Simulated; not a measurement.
# The substitutional impurity Ba_Ca in CaO (Fm-3m) at charge −1, part 2 of 2

One charge state (−1) of a substitutional impurity in CaO (Fm-3m), run in a cell of 54 host atoms with 1 Ca taken out and 1 Ba put in.

Plane-wave PAW DFT, r2SCAN; relaxation and single points of a defect supercell at fixed charge in a uniform background.

So far: Set-up; Relaxation, r2SCAN.

**3. Levels and charges at this geometry**

Level of this step: plane-wave PAW DFT, r2SCAN; single point of a charged defect supercell on the structure relaxed with r2SCAN; PAW set soft_1.

The relaxed structure is kept and the sampling changed to a 2×2×2 shifted mesh. This run also reports how far each state near the gap is spread, and the spin density at the nuclei.

The sampling is now a 2×2×2 shifted mesh.

qm1_M1.point/input.yaml

```yaml
crystal:
  checkpoint: "../qm1_M1.relax.run"
  host: checkpoint
total_charge: -1
basis:
  ecutwfc: 500
  xc_grid: 2
hamiltonian:
  xc: r2scan
  pseudopotentials: { kind: paw, paw: { folder: soft_1 } }
kpoints:
  mp_grid: { grid: [2, 2, 2], shift: [0.5, 0.5, 0.5] }
magnetization:
  spin_polarized: true
  initial_magnetization: 1
  spin_locking: { lock_magnetization: hard }
scf:
  occupations: { method: fermi_dirac, width: 0.01 }
  max_iter: 60
output:
  forces: true
  eigenvalues: true
  charged_corrections:
    epsilon: 3.85
    static_epsilon: 16.67
    defect_position: [0.666667, 0.666667, 0.333333]
  eigenstates: { localisation: true }
  populations: true
  efg: {}
  band_densities: [{ bands: [v1, v1] }, { bands: [c1, c1] }]
  write_density: true
  write_potential: true
  volumetric_format: npy
checkpoint:
  read: "../qm1_M1.relax.run"
  write: "../qm1_M1.point.run"
  compress: false
  write_wavefunctions: false
  write_every: 100000
```

The run is started by

```sh
dft run input.yaml --threads 4 --pin off --max-ram 7536MiB --backend cpu --events-out ev --progress --plain --runs-dir out
```

Numbers of over 12 decimals in the logs are rounded to 6 here.

Output:

```text
[...]
crystal.checkpoint: the structure is that of <dir>, a `relax` run, at its step 7: its result, under r2scan at a charge of -1 e; 54 atoms read, 0 with a starting moment; crystal.structure_sha256 for this input is
Ba: output.efg is read without spin–orbit coupling, which moves field gradients at and beside such atoms by some per cent and up to a factor of two; PAW files take it under magnetization.noncollinear and magnetization.spin_orbit
[...]
Crystal: 54 atoms, lattice volume = 744.345 Å³
Basis set: ecut = 500 eV, 18883 PW (Γ), exchange–correlation on 150×150×150 points (8 copies of the dense FFT grid, shifted against one another)
Bands: 271, of which v1, the nominal top of the filled ones, is band 217 counted from 1 (216 counted from 0)
Symmetry: 1 space group operations
[...]
k-points: 4 of 8 (time reversal used)
[...]
Stability of the state it starts from, as read at its close in the collinear treatment: not read, because the mixer in use, unlike msr1, does not test its closes by its own steps (another_mixer); its run was given moments
Starting moments: Σ|m| = 1 μB on 54 of 54 sites; this step starts from the density that it was given
[...]
SCF iter  10: F=-68769.220743 eV  HF=-68769.220743 eV  |F-HF|=4.18e-9  |Δ(HF+E_count)|=   2.75e-9  Δρ=1.00e-6 (↑9.82e-7 ↓1.00e-6)  dr2=1.47e-8  dr2_τ=4.44e-10  dr2_m=1.06e-10  M=1.000 μB ∫|m|=1.115 μB  ethr=1.19e-11  ⟨swp⟩=7.0  Hψ=10641  notcnv=0
SCF 1 converged in 10 iterations: F = -68769.220743 eV  dr2 = 1.47e-8
[...]
this state was not tested for a lower state beside it, because the mixer in use, unlike msr1, does not test its closes by its own steps (another_mixer; see scf.mixing.algorithm and scf.lower_state_search)
SCF converged after 10 iterations
Magnetization: 1.0000 μB (217.0000 up, 216.0000 down)
Absolute magnetization: 1.1171 μB (∫|ρ↑−ρ↓|, with the PAW one-centre terms)
[...]
Per-site moments (μB) at R_I (Å): [(0.00956855, 0.930843), (-0.000878438, 0.976924), (0.011818, 0.985132), [... 51 left out ...]
Free energy (F): -68769.220743 eV
[...]
Internal energy: -68769.220639 eV  (E = F + TS)
E sigma→0 (E₀):  -68769.220691 eV
Entropy (-TS):   -0.000104 eV (-0.002 meV/atom)
Fermi energy:    12.053569 (↑ 12.165349, ↓ 9.820199) eV
[...]
--- Forces (eV/Å), atoms counted from 1 ---
  atom   1  Ca     0.00107265     0.00485946    -0.01165125
  atom   2  O     -0.01981028    -0.01964906     0.00869993
  [... 12 atoms left out ...]
  atom  15  Ca    -0.08601248     0.06987541     0.06842091
  [... 12 atoms left out ...]
  atom  28  O     -0.05548661    -0.06202518     0.07851126
  [... 3 atoms left out ...]
  atom  32  O     -0.05440805     0.07946619    -0.06290799
  [... 1 atom left out ...]
  atom  34  O     -0.07950210     0.05825639     0.05471859
  [... 4 atoms left out ...]
  atom  39  Ca     0.06876435    -0.08788502     0.06677252
  [... 4 atoms left out ...]
  atom  44  O      0.08095575    -0.05465842    -0.05837842
  [... 1 atom left out ...]
  atom  46  O      0.05687175    -0.07845428     0.06122339
  [... 2 atoms left out ...]
  atom  49  Ca    -0.07015507    -0.06917268     0.08658487
  atom  50  O      0.05776226     0.06216801    -0.08102240
  atom  51  Ba     0.00228184     0.00209349     0.00110277
  [... 3 atoms left out ...]
  max |Σ_I F_I| component: 6.20e-2 eV/Å
--- PAW observables at the nuclei: V_zz in 10²¹ V/m², potentials from the cell's mean, atoms counted from 1 ---
  [... 28 lines on atoms farther from the defect left out ...]
  atom  15  Ca V_zz =    +1.000193   η = 0.8775   by run symmetry: allowed
            electrostatic potential = -2217.070510 V   contact ρ = 41613.896632 e/Å³   contact ρ_s (e/Å³): all electrons -0.030903, valence -0.005529
  [... 24 lines on atoms farther from the defect left out ...]
  atom  28  O  V_zz =    -2.814115   η = 0.0153   by run symmetry: allowed
[...]
atom  32  O  V_zz =    -2.817630   η = 0.0150   by run symmetry: allowed
[...]
atom  34  O  V_zz =    -2.814071   η = 0.0157   by run symmetry: allowed
[...]
atom  39  Ca V_zz =    +0.993676   η = 0.9143   by run symmetry: allowed
[...]
atom  44  O  V_zz =    -2.817100   η = 0.0146   by run symmetry: allowed
[...]
atom  46  O  V_zz =    -2.814765   η = 0.0158   by run symmetry: allowed
[...]
atom  49  Ca V_zz =    +0.994795   η = 0.9226   by run symmetry: allowed
[...]
atom  50  O  V_zz =    -2.818086   η = 0.0158   by run symmetry: allowed
[...]
atom  51  Ba V_zz =    +1.013030   η = 0.1141   by run symmetry: allowed
[...]
--- Charged-cell corrections in eV (Makov–Payne, q = -1.000 e, ε = 3.850 of the electrons, 16.670 with the ions) ---
[...]
E_corr1          = +0.595995  (monopole, q²α_M/2εL)
  F Makov-Payne    = n/a  (the rows are of the electrons' constant alone; dft place-levels tells what screens the charge)
[...]
--- Band table (eV; the first three rows and the last of 8) ---
[...]
[... further k-points left out ...]
--- Löwdin populations: 54 sites ---
  site symbol       q [e]    m [muB]
     0     Ca      8.3338     0.0007
     1      O      7.3704    -0.0016
  [... 12 atoms left out ...]
    14     Ca      8.3431     0.0017
  [... 12 atoms left out ...]
    27      O      7.3769    -0.0023
  [... 3 atoms left out ...]
    31      O      7.3769    -0.0023
  [... 1 atom left out ...]
    33      O      7.3768    -0.0023
  [... 4 atoms left out ...]
    38     Ca      8.3431     0.0017
  [... 4 atoms left out ...]
    43      O      7.3769    -0.0023
  [... 1 atom left out ...]
    45      O      7.3769    -0.0023
  [... 2 atoms left out ...]
    48     Ca      8.3431     0.0017
    49      O      7.3768    -0.0023
    50     Ba      8.1718     0.0011
  [... 3 atoms left out ...]
  spilling = 0.020755 (of n_electrons = 433.000000)
--- Band densities, each state counted as filled ---
  window                                       electrons  max residual (eV)  cut levels
  bands: [v1, v1]                    1.000000 + 1.000000             1.6e-4           0
  bands: [c1, c1]                    1.000000 + 1.000000             1.7e-4           2
```

The job ended after 5 min (4 threads of Arm Neoverse V1, shared host; peak memory 5.4 GiB; 18 min of CPU time).

Under r2SCAN at a 2×2×2 shifted mesh the largest force component on this structure is 0.09 eV/Å.

States next to the filling edge at the first k-point, on the run's own zero (eigenstates.tsv). The participation number counts the atoms that a state is spread over, of 54; bands count from 0.

```csv
spin,band,energy (eV),occupation,participation,largest share on,share
down,210,7.385,1.00,29.4,O30,0.05
down,211,7.502,1.00,27.7,O30,0.05
down,212,7.502,1.00,27.7,O8,0.05
down,213,7.580,1.00,10.8,O50,0.12
down,214,7.640,1.00,9.9,O34,0.20
down,215,7.641,1.00,9.9,O32,0.15
down,216,12.185,0.00,41.3,Ba51,0.07
down,217,12.279,0.00,41.2,Ba51,0.07
down,218,12.279,0.00,41.2,Ba51,0.07
down,219,12.740,0.00,43.1,Ba51,0.05
down,220,12.741,0.00,42.9,Ba51,0.04
up,211,7.502,1.00,27.6,O30,0.05
up,212,7.502,1.00,27.6,O8,0.05
up,213,7.576,1.00,10.8,O50,0.12
up,214,7.640,1.00,10.0,O34,0.19
up,215,7.640,1.00,10.1,O32,0.15
up,216,12.107,1.00,39.7,Ba51,0.07
up,217,12.230,0.00,40.2,Ba51,0.07
up,218,12.231,0.00,40.2,Ba51,0.07
up,219,12.672,0.00,42.8,Ba51,0.05
up,220,12.699,0.00,42.7,Ba51,0.04
up,221,12.699,0.00,42.8,Ba51,0.04
```

Valence electrons by atom (Löwdin), nearest atoms first, with the excess over far atoms of the same element, which can also hold differences between inequivalent host sites (the log counts sites from 0):

```csv
atom,distance from the centre (Å),electrons,excess
Ba51,0.01,8.172,-
O50,2.56,7.377,0.006
O32,2.56,7.377,0.006
O44,2.56,7.377,0.006
O34,2.57,7.377,0.006
O46,2.57,7.377,0.006
O28,2.57,7.377,0.006
Ca49,3.41,8.343,0.008
```

The atoms' spheres hold 0.32 of the 1 μB, none over 0.03 μB.

Contact couplings A = (2/3) μ0 ge μB gN μN ρs / (2S h), for each element's most abundant magnetic isotope:

```csv
atom,isotope,distance from the centre (Å),contact spin density (e/Å³),A (MHz)
Ba51,137Ba,0.01,-0.518,-38.4
Ca33,43Ca,3.41,-0.0309,1.4
Ca45,43Ca,3.42,-0.0309,1.4
Ca53,43Ca,3.42,-0.0310,1.4
Ca15,43Ca,3.41,-0.0309,1.4
Ca39,43Ca,3.41,-0.0309,1.4
Ca49,43Ca,3.41,-0.0309,1.4
Ca35,43Ca,3.43,-0.0308,1.4
Ca47,43Ca,3.43,-0.0308,1.4
Ca9,43Ca,3.42,-0.0308,1.4
```

Spin density in the ac plane at fractional y = 0.667, through the centre, with atoms of Ca and Ba within 0.45 Å of it.

Values in units of 1e-3 e/Å³, 13 rows by 16 columns, each cell a mean:
```
4.7 4.6 1.8 1.4 2.4 3.4 3.2 1.7 1.3 2.2 4.7 5.5 2.0 1.0 1.1 2.2
2.1 2.7 1.8 1.6 1.4 1.4 1.6 1.3 1.4 1.6 1.8 3.3 2.0 1.0 0.9 1.0
1.4 1.6 1.6 2.1 2.5 1.5 1.0 0.9 1.2 2.6 2.6 1.6 1.6 1.3 1.4 1.5
3.1 1.8 1.4 2.6 5.3 3.6 1.6 1.0 1.2 3.1 6.0 3.5 1.6 1.3 2.3 3.3
3.5 2.7 1.2 1.2 2.5 3.8 3.9 2.3 1.8 2.9 4.2 4.2 2.1 1.2 1.7 3.3
2.3 2.1 1.2 0.9 1.0 2.4 3.8 3.2 2.8 2.5 3.2 5.1 2.5 1.0 1.1 1.6
1.3 1.4 1.3 1.1 1.0 1.5 2.4 3.2 4.1 4.0 3.9 5.2 4.4 2.2 1.1 1.2
3.0 1.7 1.7 2.8 3.5 3.3 2.6 2.9 4.3 3.3 2.4 7.5 7.2 4.6 3.9 3.0
5.1 4.5 1.7 2.4 5.7 4.5 4.2 3.5 4.6 3.7 2.6 2.5 5.1 4.1 4.0 4.2
3.3 3.9 2.2 1.5 2.1 3.4 3.5 4.1 5.3 8.2 5.0 1.9 4.0 3.6 2.5 2.9
1.3 1.0 1.2 1.4 1.3 1.3 1.2 1.4 3.0 5.1 5.0 3.7 4.4 3.8 2.9 2.0
1.6 0.9 1.0 1.4 2.2 1.9 1.3 1.0 1.3 3.7 4.5 2.7 2.7 3.0 3.4 3.4
3.3 1.8 1.1 1.5 3.3 3.5 2.8 1.3 1.3 3.0 4.4 3.9 2.3 1.9 3.2 4.0
```
Columns run along a (10.2 Å), rows up along c (10.2 Å). Atoms in or near the plane, at fractional coordinates: Ca at (0.00, 0.00), Ca at (0.00, 0.34), Ca at (0.00, 0.67), Ca at (0.33, 0.00), Ca at (0.33, 0.33), Ca at (0.33, 0.67), Ca at (0.67, 0.00), Ba at (0.67, 0.33), Ca at (0.67, 0.67).

Valence density in the ac plane at fractional y = 0.667, through the centre, with atoms of Ca and Ba within 0.45 Å of it. It is the smooth field of the valence electrons, not physical close to the nuclei.

Values in e/Å³, 13 rows by 16 columns, each cell a mean:
```
4.1 1.6 0.1 0.1 0.8 3.6 2.5 0.3 0.1 0.4 2.8 3.5 0.6 0.1 0.1 1.6
0.3 0.3 0.1 0.1 0.1 0.2 0.3 0.1 0.1 0.1 0.1 0.3 0.2 0.1 0.1 0.1
0.1 0.1 0.1 0.1 0.3 0.2 0.1 0.1 0.1 0.2 0.2 0.1 0.1 0.1 0.2 0.3
2.3 0.3 0.1 0.3 2.8 3.3 0.6 0.1 0.1 1.5 3.7 1.5 0.1 0.1 0.7 3.3
5.1 1.4 0.1 0.1 1.7 5.1 2.5 0.2 0.1 0.7 4.2 4.2 0.6 0.1 0.3 3.0
0.9 0.6 0.1 0.1 0.1 0.6 0.7 0.2 0.1 0.1 0.4 0.9 0.3 0.1 0.1 0.2
0.1 0.1 0.1 0.1 0.1 0.1 0.1 0.1 0.1 0.3 0.2 0.1 0.1 0.1 0.1 0.1
1.1 0.1 0.1 0.3 1.6 1.5 0.2 0.1 0.3 1.1 1.1 0.7 0.1 0.1 0.5 2.0
5.2 1.2 0.1 0.2 2.7 5.7 2.1 0.1 0.2 1.0 0.8 1.0 0.7 0.1 0.5 4.0
2.1 1.1 0.1 0.1 0.3 1.9 1.6 0.2 0.1 0.3 0.9 1.2 0.8 0.2 0.1 0.6
0.1 0.1 0.1 0.1 0.1 0.1 0.1 0.1 0.1 0.1 0.1 0.3 0.2 0.1 0.1 0.1
0.3 0.1 0.1 0.2 0.7 0.5 0.1 0.1 0.1 0.5 0.6 0.1 0.1 0.1 0.3 0.7
4.0 0.6 0.1 0.3 3.0 5.0 1.4 0.1 0.1 1.7 5.0 2.5 0.2 0.1 0.6 4.1
```
Columns run along a (10.2 Å), rows up along c (10.2 Å). Atoms in or near the plane, at fractional coordinates: Ca at (0.00, 0.00), Ca at (0.00, 0.34), Ca at (0.00, 0.67), Ca at (0.33, 0.00), Ca at (0.33, 0.33), Ca at (0.33, 0.67), Ca at (0.67, 0.00), Ba at (0.67, 0.33), Ca at (0.67, 0.67).

Electrostatic potential energy in the ac plane at fractional y = 0.667, through the centre, with atoms of Ca and Ba within 0.45 Å of it. With pseudopotentials it is smooth inside the atoms' cores, unlike the true potential.

Ten even steps from '0' (-58 eV) to '9' (12 eV), each cell a mean:
```
00489998510269999730037999962
54589999865578999985457999997
88899999998889999999888999999
99999999999999999999999999999
99999999999999999999999999999
89999987678999998767899999877
36899985214799998422589999731
02699986100489998500058999730
01589998510269999741037999962
54689999865578999986457999997
88899999998889999999888999999
99999999999999999999999999999
99999999999999998889999999999
89999987678999987556899999876
36899986224799986311479999731
02699986100489997300047999730
01489998510269998620025899973
54689999864578999864336899997
98899999998889999998777899999
99999999999999999999999999999
99999999999999999999999999999
89999987678999998777899999877
36899986224799998422589999742
02699996100389998400158999730
```
Columns run along a (10.2 Å; values clipped at the 3rd and 97th percentile), rows up along c (10.2 Å). Atoms in or near the plane, at fractional coordinates: Ca at (0.00, 0.00), Ca at (0.00, 0.34), Ca at (0.00, 0.67), Ca at (0.33, 0.00), Ca at (0.33, 0.33), Ca at (0.33, 0.67), Ca at (0.67, 0.00), Ba at (0.67, 0.33), Ca at (0.67, 0.67).

From the caveats of place-levels on the r2SCAN run of this state at a 2×2×2 shifted mesh, each cut to its opening words:

- charge −1 (1 μB): it parts from the run at its places by a charge that spreads by about 2.7 Å along one vector (1.4 Å or more is wide), by its potential at epsilon 3.85, taken [...]
- charge −1 (1 μB): a band-filling correction moves a carrier to the host's band edge, which changes its energy by -0.201 eV
- charge −1 (1 μB): its alignment with the host at atomic sites is doubtful: the cell is too small to show whether the defect's potential has decayed: take a larger one
- charge −1 (1 μB): its moments are held at its close (magnetization.spin_locking), by a field of 0.053 eV a Bohr magneton, and its energy and levels are of the state that this [...]
- charge −1 (1 μB): flagged: stability check not made

**4. Summary of results**

```json
{"charge": "−1", "total moment": "1.00 μB, locked in the input", "energy gained in the first finished relaxation of this state as set up": "1.71 eV, from the randomly displaced start", "largest displacement from the ideal sites": "0.17 Å", "neighbours of Ba51": "O 2.56, O 2.56, O 2.56, O 2.56, O 2.56, O 2.56 Å", "move of Ba51 off its site": "0.00 Å", "states at the filling edge": "highest filled above lowest empty"}
```

**Reading.** At charge −1 the cell relaxes by 1.71 eV from its start (a figure that depends in part on that start) in its first finished relaxation; after the last one (r2SCAN) atoms stand up to 0.17 Å from the ideal sites. place-levels (r2SCAN) holds charge −1 at 1 μB, and puts (0/−1) at 4.25 eV (with band filling) above the valence top, with a gap of 4.20 eV. The energy fell by 1.712 eV from the randomly displaced start; against the sites as typed, O50 ends farthest off, by 0.17 Å, once the mean shift is taken out. Against a neutral run at the same places, place-levels reads the difference in charge as wide (2.71 Å where it is widest against the cell, wide from 1.44 Å); the carrier so read can be that of either run. Under r2SCAN at a 2×2×2 shifted mesh, the highest filled level lies above the lowest empty one, over k-points or spin channels, under a smearing of 0.01 eV. Under r2SCAN at a 2×2×2 shifted mesh, the place-levels run that reads this state adds a band-filling term of -0.20 eV, which it does where it finds carriers beyond a band edge of the host. Under r2SCAN the spin or a carrier reads as spread out; as far as it is, those hyperfine couplings shrink as the cell grows and aren't those of a centre alone. Keep in mind: r2SCAN makes the gap too small and tends to spread out bound carriers; spin–orbit coupling, which can matter with heavy atoms, is left out.

[Logs are printed without paths, hosts, clocks, repeated set-up lines and the standing remarks that a program may print on its own settings, such as how far it seeks lower states.]

[Hosts, paths, dates, database ids (printed as entryN), source tags and the programs' standing remarks are cut or masked in the printed files.]

[A defect's name tells the site on which it was built; relaxed atoms can leave that site.]

[For some hosts the program warned that the k-mesh of the response run may be too coarse for force constants and the static dielectric constant; such warnings are not shown here.]
